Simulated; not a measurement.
## LiAg (Pm-3m): Grüneisen parameters

Aim: how the phonons of LiAg (Pm-3m) shift with volume, and the thermal expansion that follows.

Calculated with an electronic-structure code; DFT PBEsol, scalar-relativistic, plane waves, PAW; PAW set soft_1.

## 1. Starting point

It takes space group Pm-3m (No. 221, cubic). The conventional cell has a = 3.110 Å, b = 3.110 Å, c = 3.110 Å, α = 90.00°, β = 90.00°, γ = 90.00°. Nearest to Li lie 8 Ag at 2.69 Å. Ag has 8 Li at 2.69 Å nearest. Farther neighbours are not listed.

## 2. The dispersion

The cell comes from relaxations at this level that are not shown. Stability and thermal properties need the whole zone. Linear response on a 4×4×4 q mesh gives force constants as far as a supercell of that size would.

input.yaml

```yaml
crystal:
  lattice:
    - [3.1100846828, 0.0, 0.0]
    - [0.0, 3.1100846828, 0.0]
    - [0.0, 0.0, 3.1100846828]
  atoms:
    - { symbol: Li, position: [0.0, 0.0, 0.0] }
    - { symbol: Ag, position: [0.5, 0.5, 0.5] }
kpoints:
  mp_grid: { grid: [16, 16, 16] }
hamiltonian:
  xc: pbesol
  pseudopotentials: { kind: paw, paw: { folder: soft_1 }, xc_functional: pbe }
scf:
  occupations: { method: methfessel_paxton, width: 0.2 }
output:
  eigenvalues: true
phonons:
  method: dfpt
  qmesh: [4, 4, 4]
  temperatures: { t_max: 1000, t_step: 50 }
  qpath:
    path:
      - [[0.0, 0.0, 0.0], [0.0, 0.5, 0.0], [0.5, 0.5, 0.0], [0.0, 0.0, 0.0], [0.5, 0.5, 0.5], [0.0, 0.5, 0.0]]
      - [[0.5, 0.5, 0.5], [0.5, 0.5, 0.0]]
    npoints: 10
```

The run is started by

```sh
$ dft run input.yaml --threads 4 --pin off --max-ram 10240MiB --backend cpu --events-out ev --progress --plain --runs-dir out
```

Numbers of over 12 decimals in the logs are rounded to 6 here.

Log:

```text
Engine: dft, aarch64-unknown-linux-gnu
Pseudopotentials: kind: paw
Pseudopotential: Li, paw, valence charge 3, recommended cutoff 420 eV (normal), soft_1/Li.paw
Pseudopotential: Ag, paw, valence charge 19, recommended cutoff 420 eV (normal), soft_1/Ag.paw
Functional definition: PBEsol
  exchange = pbesol_x
  correlation = pbesol_c
Crystal: 2 atoms, lattice volume = 30.083 Å³
Basis set: ecut = 420 eV, 619 PW (Γ), exchange–correlation on 48×48×48 points (8 copies of the dense FFT grid, shifted against one another)
Bands: 15, of which v1, the nominal top of the filled ones, is band 11 counted from 1 (10 counted from 0)
Symmetry: 48 space group operations
k-points: 165 of 4096
Non-local potential: Li, projectors of the file, l = 0: 3, l = 1: 2, l = 2: 1
Non-local potential: Ag, projectors of the file, l = 0: 3, l = 1: 2, l = 2: 2, l = 3: 1
PAW form: soft (Blöchl's): semilocal exchange-correlation on the pseudo side does not see the compensation charge
PAW frozen core: Ag, regenerated for the run's functional, and the local potential with it (the file was generated under x = pbe(κ = 0.804, μ = 0.219515), c = pbe(β = 0.066725))
PAW one-centre angular grid: Li, 110 points (default); XC on 64 Gauss nodes
PAW one-centre angular grid: Ag, 590 points (default); XC on 64 Gauss nodes
Initial density: superposition of atomic densities (chi_scale 0.1, normalization cell, long waves kept (reshape's long-wave potential 0.00 eV rms))
Initial wavefunctions: pseudopotential atomic-orbital guess
Functional: x = pbesol(κ = 0.804, μ = 0.123457), c = pbesol(β = 0.046)
SCF iter   1: F=—  HF=-7726.710372 eV  |F-HF|=—  |Δ(HF+E_count)|=         —  Δρ=1.04e-1  dr2=4.38e0  ethr=3.10e-3  ⟨swp⟩=4.1  Hψ=10909  notcnv=0
preconditioner: auto → none  [metal: Δε(μ)=0.004 eV  Ē_g=9.798 eV  σ=0.200 eV  W_gap=0.02  n_scr=6 (ndim 8)  ℏωp=23.5 eV  f_vac=0.000  D(μ)=0.78/eV (n_scr^D=6)  sad-step TF]
SCF iter   2: F=—  HF=-7726.140896 eV  |F-HF|=—  |Δ(HF+E_count)|=   5.69e-1  S|Δr|=    0.00e0  Δρ=6.30e-2  dr2=1.80e0  ethr=3.10e-3  ⟨swp⟩=2.0  Hψ=4440  notcnv=0  defer=15
SCF iter   3: F=—  HF=-7725.695338 eV  |F-HF|=—  |Δ(HF+E_count)|=   4.46e-1  S|Δr|=    0.00e0  Δρ=1.35e-2  dr2=7.88e-2  ethr=3.10e-3  ⟨swp⟩=2.2  Hψ=4081  notcnv=0  defer=15
SCF iter   4: F=—  HF=-7725.675184 eV  |F-HF|=—  |Δ(HF+E_count)|=   2.02e-2  S|Δr|=    0.00e0  Δρ=1.10e-3  dr2=3.52e-4  ethr=3.58e-4  ⟨swp⟩=1.2  Hψ=3866  notcnv=0  defer=14
SCF iter   5: F=—  HF=-7725.675269 eV  |F-HF|=—  |Δ(HF+E_count)|=   8.51e-5  S|Δr|=    0.00e0  Δρ=3.88e-4  dr2=6.97e-5  ethr=1.60e-6  ⟨swp⟩=2.0  Hψ=3485  notcnv=0  defer=14
SCF iter   6: F=—  HF=-7725.675247 eV  |F-HF|=—  |Δ(HF+E_count)|=   2.17e-5  S|Δr|=    0.00e0  Δρ=1.05e-4  dr2=4.91e-6  ethr=3.17e-7  ⟨swp⟩=2.0  Hψ=3249  notcnv=0  defer=14
SCF iter   7: F=—  HF=-7725.675251 eV  |F-HF|=—  |Δ(HF+E_count)|=   3.73e-6  S|Δr|=    0.00e0  Δρ=1.35e-5  dr2=8.04e-8  ethr=2.23e-8  ⟨swp⟩=2.5  Hψ=3293  notcnv=0  defer=14
SCF iter   8: F=—  HF=-7725.675251 eV  |F-HF|=—  |Δ(HF+E_count)|=   7.87e-8  S|Δr|=    0.00e0  Δρ=4.71e-7  dr2=1.09e-10  ethr=3.66e-10  ⟨swp⟩=2.0  Hψ=3334  notcnv=0  defer=14
SCF iter   9: F=-7725.675251 eV  HF=-7725.675251 eV  |F-HF|=0.00e0  |Δ(HF+E_count)|=  5.09e-11  S|Δr|=    0.00e0  Δρ=6.70e-8  dr2=1.84e-12  ethr=1.00e-12  ⟨swp⟩=5.5  Hψ=9964  notcnv=0
SCF 1 converged in 9 iterations: F = -7725.675251 eV  dr2 = 1.84e-12
  greatest PAW one-centre occupation: 1.001 electrons in one spin orbital (limit 2), on the Ag atom at site 1 (counted from 0), in its partial waves of l = 0
Initial density: read from a saved state, or passed on in memory by an earlier SCF of this step, an earlier step, the calling program or the single point that the run made first
iter 1 solved again at ethr=2.04e-9 eV; its pass at ethr=3.10e-3 eV (dr2=4.48e-7 eV) is discarded
SCF iter   1: F=—  HF=-7725.675251 eV  |F-HF|=—  |Δ(HF+E_count)|=         —  Δρ=1.09e-7  dr2=4.34e-12  ethr=2.04e-9  ⟨swp⟩=3.4  Hψ=18106  notcnv=0
preconditioner: auto → none  [metal: Δε(μ)=0.025 eV  Ē_g=11.124 eV  σ=0.200 eV  W_gap=0.10  n_scr=6 (ndim 8)  ℏωp=23.5 eV  f_vac=0.000  D(μ)=0.66/eV (n_scr^D=0)]
SCF iter   2: F=-7725.675251 eV  HF=-7725.675251 eV  |F-HF|=3.64e-12  |Δ(HF+E_count)|=  1.67e-10  S|Δr|=    0.00e0  Δρ=1.25e-7  dr2=3.99e-12  ethr=1.00e-12  ⟨swp⟩=5.1  Hψ=9457  notcnv=0
SCF 2 converged in 2 iterations: F = -7725.675251 eV  dr2 = 3.99e-12
phonons: the bands overlap, so this run is a metal and interpolates without the dipole-dipole term. If the crystal is really an insulator or semiconductor, its LO-TO splitting is missing
NSCF: frozen V_eff on 165 k-points
WARN: eigensolver did not converge in 3 slots of this pass, the one above among them; of largest residual over every band (k=110): 1 band(s) unlocked (lowest unlocked band 14, counted from 0; max residual 2.77e-4 eV among the unlocked bands, 2.77e-4 eV over every band); of lowest unlocked band (k=82): band 14
NSCF: frozen V_eff on 405 k-points
DFPT response loops at q = (0, 0, 0) (fractional): preconditioner auto → Kerker (q_TF=auto, 2.590 Å⁻¹) (partly filled bands, converged f_vac=0.000); β = 1.00, the filter's whole step (`scf.mixing.beta` (0.50) is not read by the response loops under this deck's `scf.mixing.preconditioner`; to damp them name `kerker` or `kerker_dos`, under which they read `scf.mixing.beta`, and type it under 1.00, their step now; both keys bind the ground state too); Broyden in place of MSR1
NSCF: frozen V_eff on 2592 k-points
DFPT response loops at q = (0, 0, 0.25) (fractional): mixed as the last ones told, above
NSCF: frozen V_eff on 1458 k-points
DFPT response loops at q = (0, 0, -0.5) (fractional): mixed as the last ones told, above
NSCF: frozen V_eff on 4608 k-points
DFPT response loops at q = (0, 0.25, 0.25) (fractional): mixed as the last ones told, above
NSCF: frozen V_eff on 2592 k-points
DFPT response loops at q = (0, 0.25, -0.5) (fractional): mixed as the last ones told, above
NSCF: frozen V_eff on 1458 k-points
DFPT response loops at q = (0, -0.5, -0.5) (fractional): mixed as the last ones told, above
NSCF: frozen V_eff on 4352 k-points
DFPT response loops at q = (0.25, 0.25, 0.25) (fractional): mixed as the last ones told, above
NSCF: frozen V_eff on 4608 k-points
DFPT response loops at q = (0.25, 0.25, -0.5) (fractional): mixed as the last ones told, above
NSCF: frozen V_eff on 2592 k-points
DFPT response loops at q = (0.25, -0.5, -0.5) (fractional): mixed as the last ones told, above
NSCF: frozen V_eff on 810 k-points
DFPT response loops at q = (-0.5, -0.5, -0.5) (fractional): mixed as the last ones told, above
SCF converged after 9 iterations
Stability not checked: this state was not tested for a lower state beside it, because cold or Methfessel-Paxton smearing, or corrected tetrahedra, fill the levels in a way that the test cannot read (fill_not_monotonic; see scf.lower_state_search)
Free energy (F): -7725.675251 eV
Harris-Foulkes:  -7725.675251 eV  (|F-HF|=0.00e0)
Internal energy: -7725.674559 eV  (E = F + TS)
E sigma→0 (E₀):  -7725.675078 eV
Entropy (-TS):   -0.000692 eV (-0.346 meV/atom)
Fermi energy:    10.764764 eV
--- Per-component energies (eV) ---
  E_band       = -421.961330
  E_kinetic    = 485.089739
  E_local      = -2820.337606  (includes V_loc(G=0)·N_el)
  E_nonlocal   = 14.835949
  E_hartree    = 1314.178404
  E_xc         = -167.054232
  E_vxc        = -212.559876  (∫ρ·V_xc dr)
  E_paw        = -3910.792645  (= ΣΔE_a)
  E_vpaw       = -517.346872  (= ΣTr[D̂ρ^β])
  E_aug_tail   = 0.000619  (compensation charges beyond the density's cutoff)
  E_ewald      = -2641.917528
  E_core_change = 0.322740  (= ΣΔE_core)
  E_smearing   = -0.000692  (= −TS)
  E_closure    = 0.000000  (closes the sum)
  Σ components = -7725.675251   (vs F -7725.675251, Δ=0.00e0)
--- Band table (eV; the first three rows and the last of 165) ---
  k-point 0: bands = [... 7 lower, 5.3032, 6.8579, 6.8579, 6.8579, 17.8077, 17.8077, 17.8077, 22.7367]
  k-point 1: bands = [... 7 lower, 5.3331, 6.8333, 6.8333, 6.8599, 17.3714, 17.9014, 17.9014, 22.7271]
  k-point 2: bands = [... 7 lower, 5.4383, 6.7643, 6.7643, 6.8658, 16.3686, 18.1778, 18.1778, 22.6985]
  k-point 164: bands = [... 7 lower, 5.2967, 7.3970, 7.3970, 15.2270, 15.2270, 15.2270, 17.2994, 17.2994]
--- Phonons (Γ-DFPT): 2 representative perturbations + reference (Σ response iterations 6) ---
  ASR residual: 2.240e-5 → 0.000e0 eV/Å²; symmetrization residual: 3.344e-7 eV/Å²
  ASR residual per site (eV/Å²): 1.02e-5 2.24e-5
  Γ frequencies (cm⁻¹): 0.00 0.00 0.00 337.62 337.62 337.62
--- Phonons (arbitrary-q DFPT): 10 irreducible q on the 4×4×4 mesh ---
  q = [0.0000, 0.0000, 0.0000] (star 1, of the zone-centre solve; hermiticity 2.45e-7, symmetrization 1.77e-12): -0.00 -0.00 -0.00 337.62 337.62 337.62
  q = [0.0000, 0.0000, 0.2500] (star 6, 4 solved perturbations in 4032 linear systems a pass and spin channel, the states on 1296 of 4096 k-point pairs; hermiticity 2.09e-7, symmetrization 4.74e-12): 59.25 59.25 64.92 331.76 331.76 353.73
  q = [0.0000, 0.0000, -0.5000] (star 3, 4 solved perturbations in 2268 linear systems a pass and spin channel, the states on 729 of 4096 k-point pairs; hermiticity 1.71e-13, symmetrization 5.08e-12): 89.54 89.54 89.72 328.06 328.06 380.12
  q = [0.0000, 0.2500, 0.2500] (star 12, 4 solved perturbations in 7056 linear systems a pass and spin channel, the states on 2304 of 4096 k-point pairs; hermiticity 1.24e-7, symmetrization 5.74e-14): 22.40 74.50 84.39 323.74 344.97 352.56
  q = [0.0000, 0.2500, -0.5000] (star 12, 6 solved perturbations on 1296 of 4096 k-point pairs; hermiticity 4.75e-7, symmetrization 5.63e-14): 63.41 66.57 92.20 316.14 347.45 370.35
  q = [0.0000, -0.5000, -0.5000] (star 3, 4 solved perturbations in 2268 linear systems a pass and spin channel, the states on 729 of 4096 k-point pairs; hermiticity 4.22e-7, symmetrization 2.60e-13): 40.59 40.59 94.04 291.86 359.30 359.30
  q = [0.2500, 0.2500, 0.2500] (star 8, 2 solved perturbations on 2176 of 4096 k-point pairs; hermiticity 1.82e-7, symmetrization 7.70e-12): 65.12 65.12 81.73 343.11 352.06 352.06
  q = [0.2500, 0.2500, -0.5000] (star 12, 4 solved perturbations in 7056 linear systems a pass and spin channel, the states on 2304 of 4096 k-point pairs; hermiticity 2.98e-7, symmetrization 3.91e-12): 68.26 71.76 83.25 339.60 360.97 368.68
  q = [0.2500, -0.5000, -0.5000] (star 6, 4 solved perturbations in 4032 linear systems a pass and spin channel, the states on 1296 of 4096 k-point pairs; hermiticity 2.71e-7, symmetrization 1.63e-12): 74.66 74.66 88.73 352.72 376.62 376.62
  q = [-0.5000, -0.5000, -0.5000] (star 1, 2 solved perturbations on 405 of 4096 k-point pairs; hermiticity 3.92e-13, symmetrization 1.58e-11): 90.00 90.00 90.00 388.04 388.04 388.04
  sum rule: each row above includes the acoustic sum rule's correction from the zone centre's row sums; it moved no ω² by more than (0.63 cm⁻¹)²
  mesh force constants: q→R imaginary residual 3.61e-18; ASR residual 2.240e-5 → 0.000e0 eV/Å²; symmetrization residual 3.109e-15 eV/Å²
  interpolated dispersion: 62 rows × 6 modes
  density of states and harmonic sums: on the 20×20×20 q-mesh, interpolated from the force constants of a 4×4×4 supercell (no non-analytic term)
  largest difference from the sums on the solved wave vectors: F 1.05e-2 eV, S 1.42e-5 and C_V 3.62e-6 eV/K
  zero-point energy: 0.077832 eV/cell   skipped modes (ω ≤ 0): 6, of them read as no rigid motion or as one in doubt: 3 (4.500e-3 modes/cell left out, lowest -8.75 cm⁻¹)   left out of the sums: 8.12e-4 of the cell's modes: C_V's classical limit lies that fraction below 3 k_B per atom; for a crystal, a wire or a layer, F and S can be off by more, and a phonons.interpolated_qmesh denser along its periods is the remedy for the sampling
```

It took 6.6 min on 4 threads of Arm Neoverse V1, shared host; peak memory 2.3 GiB.

The column dr2 measures how far the density is from self-consistency, as an energy; F and HF (Harris–Foulkes) agree once it is small.

Numbers from this step:

* volume per atom: 15.04 Å³
* gap on the k-mesh: 0 eV
* sum-rule residual before enforcement: 2.24e-5 eV/Å²
* lowest frequency on the path: -8.745 cm⁻¹
* point group: m-3m
* highest frequency on the path or at a solved wavevector: 388.0 cm⁻¹
* highest optical mode at the zone centre (no LO-TO term): 337.6 cm⁻¹
* lowest optical zone-centre mode: 337.6 cm⁻¹
* lowest mode on the q mesh (acoustic modes at Γ apart): 22.4 cm⁻¹

Frequencies (cm⁻¹) solved at each irreducible wavevector; negative means imaginary. Frequencies by wavevector, by row:

| q in reciprocal lattice units | star | mode 1 | mode 2 | mode 3 | mode 4 | mode 5 | mode 6 |
| --- | --- | --- | --- | --- | --- | --- | --- |
| 0 0 0 | 1 | 0 | 0 | 0 | 337.6 | 337.6 | 337.6 |
| 0 0 0.25 | 6 | 59.2 | 59.2 | 64.9 | 331.8 | 331.8 | 353.7 |
| 0 0 -0.5 | 3 | 89.5 | 89.5 | 89.7 | 328.1 | 328.1 | 380.1 |
| 0 0.25 0.25 | 12 | 22.4 | 74.5 | 84.4 | 323.7 | 345 | 352.6 |
| 0 0.25 -0.5 | 12 | 63.4 | 66.6 | 92.2 | 316.1 | 347.4 | 370.4 |
| 0 -0.5 -0.5 | 3 | 40.6 | 40.6 | 94 | 291.9 | 359.3 | 359.3 |
| 0.25 0.25 0.25 | 8 | 65.1 | 65.1 | 81.7 | 343.1 | 352.1 | 352.1 |
| 0.25 0.25 -0.5 | 12 | 68.3 | 71.8 | 83.2 | 339.6 | 361 | 368.7 |
| 0.25 -0.5 -0.5 | 6 | 74.7 | 74.7 | 88.7 | 352.7 | 376.6 | 376.6 |
| -0.5 -0.5 -0.5 | 1 | 90 | 90 | 90 | 388 | 388 | 388 |

Symmetry leaves 10 wavevectors to solve. The lowest mode among them, the acoustic zeros apart, lies at q = (0, 0.25, 0.25) and is real, 22.4 cm⁻¹. Between them the interpolated path dips to 9i cm⁻¹.

## 3. Relaxing at another volume, volume ratio 0.97

The volume is scaled by 0.97 and held; symmetry leaves nothing to relax, so this is a single point. The modes can then be followed against volume.

input.yaml, the sections that differ from step 2:

```yaml
crystal:
  lattice:
    - [3.078667538, 0.0, 0.0]
    - [0.0, 3.078667538, 0.0]
    - [0.0, 0.0, 3.078667538]
  atoms:
    - { symbol: Li, position: [0.0, 0.0, 0.0] }
    - { symbol: Ag, position: [0.5, 0.5, 0.5] }
output:
  forces: true
  stress: true
  eigenvalues: true
  write_density: true
  write_potential: true
  elf: true
  volumetric_format: npy
# kpoints, hamiltonian, scf: as in step 2
# phonons: removed
```

Log:

```text
[...]
Crystal: 2 atoms, lattice volume = 29.180 Å³
Basis set: ecut = 420 eV, 587 PW (Γ), exchange–correlation on 48×48×48 points (8 copies of the dense FFT grid, shifted against one another)
Bands: 15, of which v1, the nominal top of the filled ones, is band 11 counted from 1 (10 counted from 0)
Symmetry: 48 space group operations
[...]
k-points: 165 of 4096
[...]
--- Band table (eV; the first three rows and the last of 165) ---
  k-point 0: bands = [... 7 lower, 5.6254, 7.2687, 7.2687, 7.2687, 18.3591, 18.3591, 18.3591, 23.4103]
  k-point 1: bands = [... 7 lower, 5.6567, 7.2426, 7.2426, 7.2709, 17.9215, 18.4558, 18.4558, 23.3967]
  k-point 2: bands = [... 7 lower, 5.7674, 7.1694, 7.1694, 7.2771, 16.9120, 18.7406, 18.7406, 23.3567]
  k-point 164: bands = [... 7 lower, 5.6173, 7.8350, 7.8350, 15.7469, 15.7469, 15.7469, 17.8871, 17.8871]
[key lines of the parts left out:]
SCF converged after 7 iterations
Free energy (F): -7725.670859 eV
Fermi energy:    11.207506 eV
P = ⅓ Tr σ = 1.6061 GPa (16.061 kbar)
```

Wall time 1.7 s (4 threads); peak memory 0.36 GiB; 5.7 s of CPU time.

Numbers from this step:

```
pressure        : 1.606 GPa
volume per atom : 14.59 Å³
```

Electrostatic potential energy in the ac plane at fractional y = 0.000, with atoms of Li within 0.2 Å of it. With pseudopotentials it is smooth inside the atoms' cores, unlike the true potential.

Values in eV, 16 rows by 16 columns:
```
-25 -25 -15  -3   7  11  12  13  14  13  12  11   7  -3 -15 -25
-18 -15  -8   2   9  11  13  13  14  13  13  11   9   2  -8 -15
 -5  -3   2   8  10  12  13  13  14  13  13  12  10   8   2  -3
  6   7   9  10  11  12  13  13  13  13  13  12  11  10   9   7
 10  11  11  12  12  13  13  13  13  13  13  13  12  12  11  11
 12  12  13  13  13  13  13  13  13  13  13  13  13  13  13  12
 13  13  13  13  13  13  13  13  13  13  13  13  13  13  13  13
 14  14  14  14  13  13  13  13  13  13  13  13  13  14  14  14
 13  13  13  13  13  13  13  13  13  13  13  13  13  13  13  13
 12  12  13  13  13  13  13  13  13  13  13  13  13  13  13  12
 10  11  11  12  12  13  13  13  13  13  13  13  12  12  11  11
  6   7   9  10  11  12  13  13  13  13  13  12  11  10   9   7
 -5  -3   2   8  10  12  13  13  14  13  13  12  10   8   2  -3
-18 -15  -8   2   9  11  13  13  14  13  13  11   9   2  -8 -15
-25 -25 -15  -3   7  11  12  13  14  13  12  11   7  -3 -15 -25
-25 -25 -18  -5   6  10  12  13  14  13  12  10   6  -5 -18 -25
```
Columns run along a (3.1 Å; values clipped at the 3rd and 97th percentile), rows up along c (3.1 Å). Atoms in or near the plane, at fractional coordinates: Li at (0.00, 0.00).

ELF in the ac plane at fractional y = 0.000, with atoms of Li within 0.2 Å of it. It is the smooth field of the valence electrons, not physical close to the nuclei.

Ten even steps from '0' (0.03) to '9' (0.97):
```
9950001222100059
7510002222200015
0000012222210000
0000122222221000
0001222222222100
1122222222222221
2222222222222222
2222222222222222
2222222222222222
1122222222222221
0001222222222100
0000122222221000
0000012222210000
7510002222200015
9950001222100059
9970001222100079
```
Columns run along a (3.1 Å), rows up along c (3.1 Å). Atoms in or near the plane, at fractional coordinates: Li at (0.00, 0.00).

Valence density in the ac plane at fractional y = 0.000, with atoms of Li within 0.2 Å of it. It is the smooth field of the valence electrons, not physical close to the nuclei.

Ten steps, logarithmic in the rise over the least value, from '0' (0.1 e/Å³) to '9' (9.9 e/Å³):
```
9862000000000268
7640000000000046
3200000000000002
0000000000000000
0000001111100000
0000011111110000
0000011111110000
0000011111110000
0000011111110000
0000011111110000
0000001111100000
0000000000000000
3200000000000002
7640000000000046
9862000000000268
9973000000000379
```
Columns run along a (3.1 Å), rows up along c (3.1 Å). Atoms in or near the plane, at fractional coordinates: Li at (0.00, 0.00).

[end of part 1 of 2]

[Logs are printed without paths, hosts, clocks, repeated set-up lines and the standing remarks that a program may print on its own settings, such as how far it seeks lower states.]

[Hosts, paths, dates, database ids (printed as entryN), source tags and the programs' standing remarks are cut or masked in the printed files.]
